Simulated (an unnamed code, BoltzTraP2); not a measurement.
## Carriers in GaP

Wanted: the gap, valleys, effective masses and constant-relaxation-time transport of GaP.

Program: the unnamed code. Level of theory: DFT LDA, scalar-relativistic, plane waves, PAW. Results are calculated unless marked as measured.

Most raw output is cut from this account.

### Step 1. The starting structure

Symmetry: F-43m, No. 216, cubic system. The conventional cell has a = 5.451 Å, b = 5.451 Å, c = 5.451 Å, α = 90.00°, β = 90.00°, γ = 90.00°. Nearest to Ga lie 4 P at 2.36 Å. Nearest to P lie 4 Ga at 2.36 Å. Farther neighbours are not listed.

### Step 2. A first look on a coarse mesh

A coarse mesh with broad smearing shows cheaply whether there is a gap and how far the cell is from rest. The later settings follow from it.

input.yaml

```yaml
crystal:
  lattice:
    - [0.0, 2.72525, 2.72525]
    - [2.72525, 0.0, 2.72525]
    - [2.72525, 2.72525, 0.0]
  atoms:
    - { symbol: Ga, position: [0.0, 0.0, 0.0] }
    - { symbol: P, position: [0.75, 0.75, 0.75] }
kpoints:
  mp_grid: { grid: [6, 6, 6] }
hamiltonian:
  xc: lda
scf:
  occupations: { method: gaussian, width: 0.05 }
output:
  forces: true
  stress: true
  eigenvalues: true
```

Run with:

```console
$ dft run input.yaml --threads 4 --pin off --max-ram 9216MiB --backend cpu --events-out ev --progress --plain --runs-dir out
```

Elapsed: 0.49 s, on 4 threads of Arm Neoverse V1, shared host; peak memory 0.28 GiB; 1.3 s of CPU time.

This step gave:

```yaml
free_energy: -4433.7385 eV
pressure: -2.730 GPa
energy_per_atom: -2216.8693 eV
volume_per_atom: 20.24 Å³
vbm_k: 0, 0, 0
cbm_k: 0, -0.5, -0.5
gap_on_the_ground_state_mesh: 1.491 eV
direct_gap_on_the_ground_state_mesh: 1.606 eV
```

The cell starts stretched (-2.7 GPa), and the mesh shows a gap of 1.49 eV.

### Step 3. The cell as tabulated

The cell keeps its given size, so that the results do not carry the functional's error in volume. Symmetry or small forces leave the ions in place.

input.yaml, the sections that differ from step 2:

```yaml
kpoints:
  mp_grid: { grid: [8, 8, 8] }
scf:
  occupations: { method: gaussian, width: 0.02 }
output:
  forces: true
  stress: true
  eigenvalues: true
  populations: true
  write_density: true
  write_potential: true
  elf: true
  volumetric_format: npy
# crystal, hamiltonian: as in step 2
```

Elapsed: 0.86 s, on 4 threads; peak memory 0.31 GiB; 2.7 s of CPU time.

This step gave:

```
free energy                         : -4433.7540 eV
pressure                            : -2.749 GPa
energy per atom                     : -2216.8770 eV
CBM k                               : 0, 0.375, 0.375
direct gap on the ground-state mesh : 1.609 eV
```

Valence density in the ac plane of a cell with a along [110], b along [-110] and c along [001] of the cube at fractional y = 0.000, with atoms of Ga and P within 0.2 Å of it. It is the smooth field of the valence electrons, not physical close to the nuclei.

Ten steps, logarithmic in the rise over the least value, from '0' (0 e/Å³) to '9' (35 e/Å³), each cell a mean:
```
8520000013785200000137
4210000001342100000013
1100000000111000000001
0000000000000000000000
0000000000000000000000
0000000000000000000000
0000000000000000000000
0000000000000000000000
0000111100000001111000
0001222110000012221100
0012101210000121012100
0112201211001122012110
2112222221221122222212
6421111112564211111125
9621111114896211111148
```
Columns run along a (7.7 Å), rows up along c (5.5 Å), edges of the conventional cell, whose origin can differ from the input's. Atoms in or near the plane, at fractional coordinates: Ga at (0.50, 0.00), Ga at (0.00, 0.00), P at (0.75, 0.25), P at (0.25, 0.25).

ELF in the ac plane of a cell with a along [110], b along [-110] and c along [001] of the cube at fractional y = 0.000, with atoms of Ga and P within 0.2 Å of it. It is the smooth field of the valence electrons, not physical close to the nuclei.

Values, 8 rows by 16 columns, each cell a mean:
```
0.11 0.22 0.25 0.21 0.20 0.25 0.25 0.14 0.11 0.22 0.25 0.21 0.20 0.25 0.25 0.14
0.26 0.22 0.12 0.04 0.03 0.08 0.19 0.25 0.26 0.22 0.12 0.04 0.03 0.08 0.19 0.25
0.11 0.07 0.04 0.03 0.03 0.03 0.06 0.10 0.11 0.07 0.04 0.03 0.03 0.03 0.06 0.10
0.02 0.04 0.12 0.26 0.29 0.17 0.06 0.02 0.02 0.04 0.12 0.26 0.29 0.17 0.06 0.02
0.04 0.21 0.52 0.70 0.72 0.60 0.31 0.07 0.04 0.21 0.52 0.70 0.72 0.60 0.31 0.07
0.20 0.53 0.71 0.29 0.18 0.61 0.65 0.28 0.20 0.53 0.71 0.29 0.18 0.61 0.65 0.28
0.27 0.55 0.85 0.54 0.39 0.82 0.69 0.32 0.27 0.55 0.85 0.54 0.39 0.82 0.69 0.32
0.11 0.23 0.56 0.71 0.70 0.66 0.34 0.10 0.11 0.23 0.56 0.71 0.70 0.66 0.34 0.10
```
Columns run along a (7.7 Å), rows up along c (5.5 Å), edges of the conventional cell, whose origin can differ from the input's. Atoms in or near the plane, at fractional coordinates: Ga at (0.50, 0.00), Ga at (0.00, 0.00), P at (0.75, 0.25), P at (0.25, 0.25).

Electrostatic potential energy in the ac plane of a cell with a along [110], b along [-110] and c along [001] of the cube at fractional y = 0.000, with atoms of Ga and P within 0.2 Å of it. With pseudopotentials it is smooth inside the atoms' cores, unlike the true potential.

Ten even steps from '0' (-57 eV) to '9' (11 eV), each cell a mean:
```
6579999986665799999866
6689999987666899999876
8899999999888999999998
9999999999999999999999
9999999999999999999999
9999999999999999999999
9999999999999999999999
9999999999999999999999
9999878899999998788999
9998423689999984236899
9996100389999961003899
9986100389999861003899
7787423688777874236887
5678877886556788778865
6568999976665689999766
```
Columns run along a (7.7 Å; values clipped at the 3rd and 97th percentile), rows up along c (5.5 Å), edges of the conventional cell, whose origin can differ from the input's. Atoms in or near the plane, at fractional coordinates: Ga at (0.50, 0.00), Ga at (0.00, 0.00), P at (0.75, 0.25), P at (0.25, 0.25).

### Step 4. Bands over the whole zone

A mesh of 20×20×20 points at fixed density shows where the extrema lie and feeds the interpolation.

input.yaml, the sections that differ from step 3:

```yaml
kpoints:
  mp_grid: { grid: [8, 8, 8] }
  band_path:
    path:
      - [[0.0, 0.0, 0.0], [-0.5, -0.5, 0.0], [-0.375, -0.375, 0.25]]
      - [[-0.375, 0.0, 0.375], [0.0, 0.0, 0.0], [0.0, 0.0, 0.5], [-0.5, -0.25, 0.25], [-0.5, -0.5, 0.0]]
    npoints: 8
scf:
  occupations: { method: gaussian, width: 0.01 }
  n_extra_bands: 8
output:
  eigenvalues: true
  boltztrap: { nscf_kmesh: [20, 20, 20] }
checkpoint:
  read: start.run
  write: ck
  compress: false
  write_wavefunctions: false
  write_every: 100000
# crystal, hamiltonian: as in step 3
```

Wall time 3.9 s (4 threads); peak memory 0.33 GiB.

Electronic bands along the path, in eV, zero at the Fermi level of the run; v1 is the highest filled band, c1 the lowest empty one:

```
    point     v3     v2     v1    c1    c2    c3    c4
        Γ  -0.74  -0.74  -0.74  0.86  3.04  3.04  3.04
  halfway  -4.48  -2.45  -2.45  1.29  2.83  5.90  5.90
        X  -7.59  -3.45  -3.45  0.75  0.93  9.68  9.68
  halfway  -7.54  -4.03  -3.34  0.95  1.87  8.61  8.80
        U  -7.38  -4.74  -3.02  1.29  3.94  7.36  7.39
jump to K  -7.38  -4.74  -3.02  1.29  3.94  7.36  7.39
  halfway  -5.05  -3.24  -1.42  2.41  4.10  4.16  4.97
        Γ  -0.74  -0.74  -0.74  0.86  3.04  3.04  3.04
  halfway  -4.68  -1.42  -1.42  1.24  3.90  3.90  5.43
        L  -7.46  -1.88  -1.88  0.75  3.88  3.88  7.30
  halfway  -7.25  -3.99  -2.71  2.59  3.42  5.61  7.03
        W  -7.39  -4.37  -4.22  3.84  4.02  5.21  5.25
  halfway  -7.50  -3.95  -3.88  1.88  2.07  7.61  7.71
        X  -7.59  -3.45  -3.45  0.75  0.93  9.68  9.68
```

On this path the gap is indirect, 1.44 eV, with the valence top at Γ and the conduction bottom between Γ and X. The least direct gap is 1.61 eV.

### Step 5. Locating the extrema

An extremum need not lie on a mesh point. Small steps around each candidate give slope and curvature, and a Newton step moves towards the true extremum.

input.yaml, the sections that differ from step 4:

```yaml
kpoints:
  mp_grid: { grid: [8, 8, 8] }
output:
  eigenvalues: true
  eigenstates:
    kpoints:
      - [0.0, 0.45, 0.45]
      - [0.0, 0.471650635, 0.471650635]
      - [0.021650635, 0.45, 0.471650635]
      - [0.021650635, 0.471650635, 0.45]
      - [0.015309311, 0.465309311, 0.480618622]
      - [-0.015309311, 0.465309311, 0.45]
      - [0.015309311, 0.480618622, 0.465309311]
      - [-0.015309311, 0.45, 0.465309311]
      - [0.030618622, 0.465309311, 0.465309311]
      - [0.0, 0.434690689, 0.465309311]
      - [0.0, 0.428349365, 0.428349365]
      - [-0.021650635, 0.45, 0.428349365]
      - [-0.021650635, 0.428349365, 0.45]
      - [-0.015309311, 0.434690689, 0.419381378]
      - [0.015309311, 0.434690689, 0.45]
      - [-0.015309311, 0.419381378, 0.434690689]
      - [0.015309311, 0.45, 0.434690689]
      - [-0.030618622, 0.434690689, 0.434690689]
      - [0.0, 0.465309311, 0.434690689]
# crystal, hamiltonian, scf, checkpoint: as in step 4
```

It took 1 s on 4 threads; peak memory 0.3 GiB.

### Step 6. Locating the extrema

input.yaml, the sections that differ from step 5:

```yaml
output:
  eigenvalues: true
  eigenstates:
    kpoints:
      - [0.0, 0.425841517, 0.425841517]
      - [0.0, 0.433058395, 0.433058395]
      - [0.007216878, 0.425841517, 0.433058395]
      - [0.007216878, 0.433058395, 0.425841517]
      - [0.005103104, 0.430944621, 0.436047724]
      - [-0.005103104, 0.430944621, 0.425841517]
      - [0.005103104, 0.436047724, 0.430944621]
      - [-0.005103104, 0.425841517, 0.430944621]
      - [0.010206207, 0.430944621, 0.430944621]
      - [0.0, 0.420738413, 0.430944621]
      - [0.0, 0.418624639, 0.418624639]
      - [-0.007216878, 0.425841517, 0.418624639]
      - [-0.007216878, 0.418624639, 0.425841517]
      - [-0.005103104, 0.420738413, 0.41563531]
      - [0.005103104, 0.420738413, 0.425841517]
      - [-0.005103104, 0.41563531, 0.420738413]
      - [0.005103104, 0.425841517, 0.420738413]
      - [-0.010206207, 0.420738413, 0.420738413]
      - [0.0, 0.430944621, 0.420738413]
# crystal, kpoints, hamiltonian, scf, checkpoint: as in step 5
```

Elapsed: 1 s, on 4 threads; peak memory 0.3 GiB.

### Step 7. Curvature at the band edges

The curvature is taken from levels at small steps around each extremum, in 13 directions and at two step lengths.

input.yaml, the sections that differ from step 6:

```yaml
output:
  eigenvalues: true
  eigenstates:
    kpoints:
      - [0.0, 0.42656266, 0.42656266]
      - [0.0, 0.430032556, 0.430032556]
      - [0.003469896, 0.42656266, 0.430032556]
      - [0.003469896, 0.430032556, 0.42656266]
      - [0.002453587, 0.429016247, 0.431469834]
      - [-0.002453587, 0.429016247, 0.42656266]
      - [0.002453587, 0.431469834, 0.429016247]
      - [-0.002453587, 0.42656266, 0.429016247]
      [... 204 more points cut here ...]
# crystal, kpoints, hamiltonian, scf, checkpoint: as in step 6
```

It took 3.1 s on 4 threads; peak memory 0.32 GiB; 12 s of CPU time.

Numbers from this step:

```yaml
gap: 1.438 eV
least_direct_gap_at_the_extrema: 1.609 eV
```

Principal masses from central differences at 0.008 and 0.03 1/Å; none where several bands meet, where no mass tensor could be fitted or where the gap at the point is too small for a parabola. Band extrema:

```
      band     point  k1      k2      k3  valleys in the zone  degeneracy  E - E_VBM (eV)  direct gap there (eV)  m1 (m_e)  m2 (m_e)  m3 (m_e)  DOS mass of one valley (m_e)  conductivity mass (m_e)  non-parabolicity (1/eV)
conduction  Γ-X 0.85   0  0.4266  0.4266                    6           1           1.438                  4.056     0.224     0.224      1.06                         0.376                    0.304                        -
conduction         L   0       0    -0.5                    4           1             1.5                   2.63     0.129     0.129       1.8                          0.31                    0.186                        -
conduction         Γ   0       0       0                    1           1           1.609                  1.609     0.103     0.103     0.103                         0.103                    0.103                    0.088
   valence         Γ   0       0       0                    1           3               0                  1.609         -         -         -                             -                        -                        -
```

Cartesian directions of the cell. Directional masses, by row:

```
      band     point  branch from the edge  offset from the edge (eV)  m along 100 (m_e)  m along 010 (m_e)  m along 001 (m_e)  m along 110 (m_e)  m along 101 (m_e)  m along 011 (m_e)  m along 111 (m_e)
conduction  Γ-X 0.85                     1                          0               1.06              0.224              0.224              0.369              0.369              0.224              0.304
conduction         L                     1                          0              0.186              0.186              0.186              0.338              0.129              0.129              0.144
conduction         Γ                     1                          0              0.103              0.103              0.103              0.103              0.103              0.103              0.104
   valence         Γ                     1                          0              0.316              0.316              0.316               2.38               2.38               2.38              0.848
   valence         Γ                     2                          0              0.316              0.316              0.316              0.328              0.328              0.328              0.848
   valence         Γ                     3                          0             0.0933             0.0933             0.0933             0.0752             0.0752             0.0752             0.0716
```

Band alignment, in eV, zero at the valence-band maximum:

```
                     energy (eV)
conduction Γ-X 0.85         1.44
       conduction L         1.50
       conduction Γ         1.61
          valence Γ         0.00
          valence Γ         0.00
          valence Γ         0.00
```

The refined gap is 1.438 eV, 52 meV under the value on the ground-state mesh, which misses an extremum. The valence top is threefold here, which spin–orbit coupling would split.

(Continued in part 2 of 3.)

[Launcher and loader lines and one remark on files are left out of these logs.]

[Logs are printed without paths, hosts, clocks, repeated set-up lines and the standing remarks that a program may print on its own settings, such as how far it seeks lower states.]

[Hosts, paths, dates, database ids (printed as entryN), source tags and the programs' standing remarks are cut or masked in the printed files.]
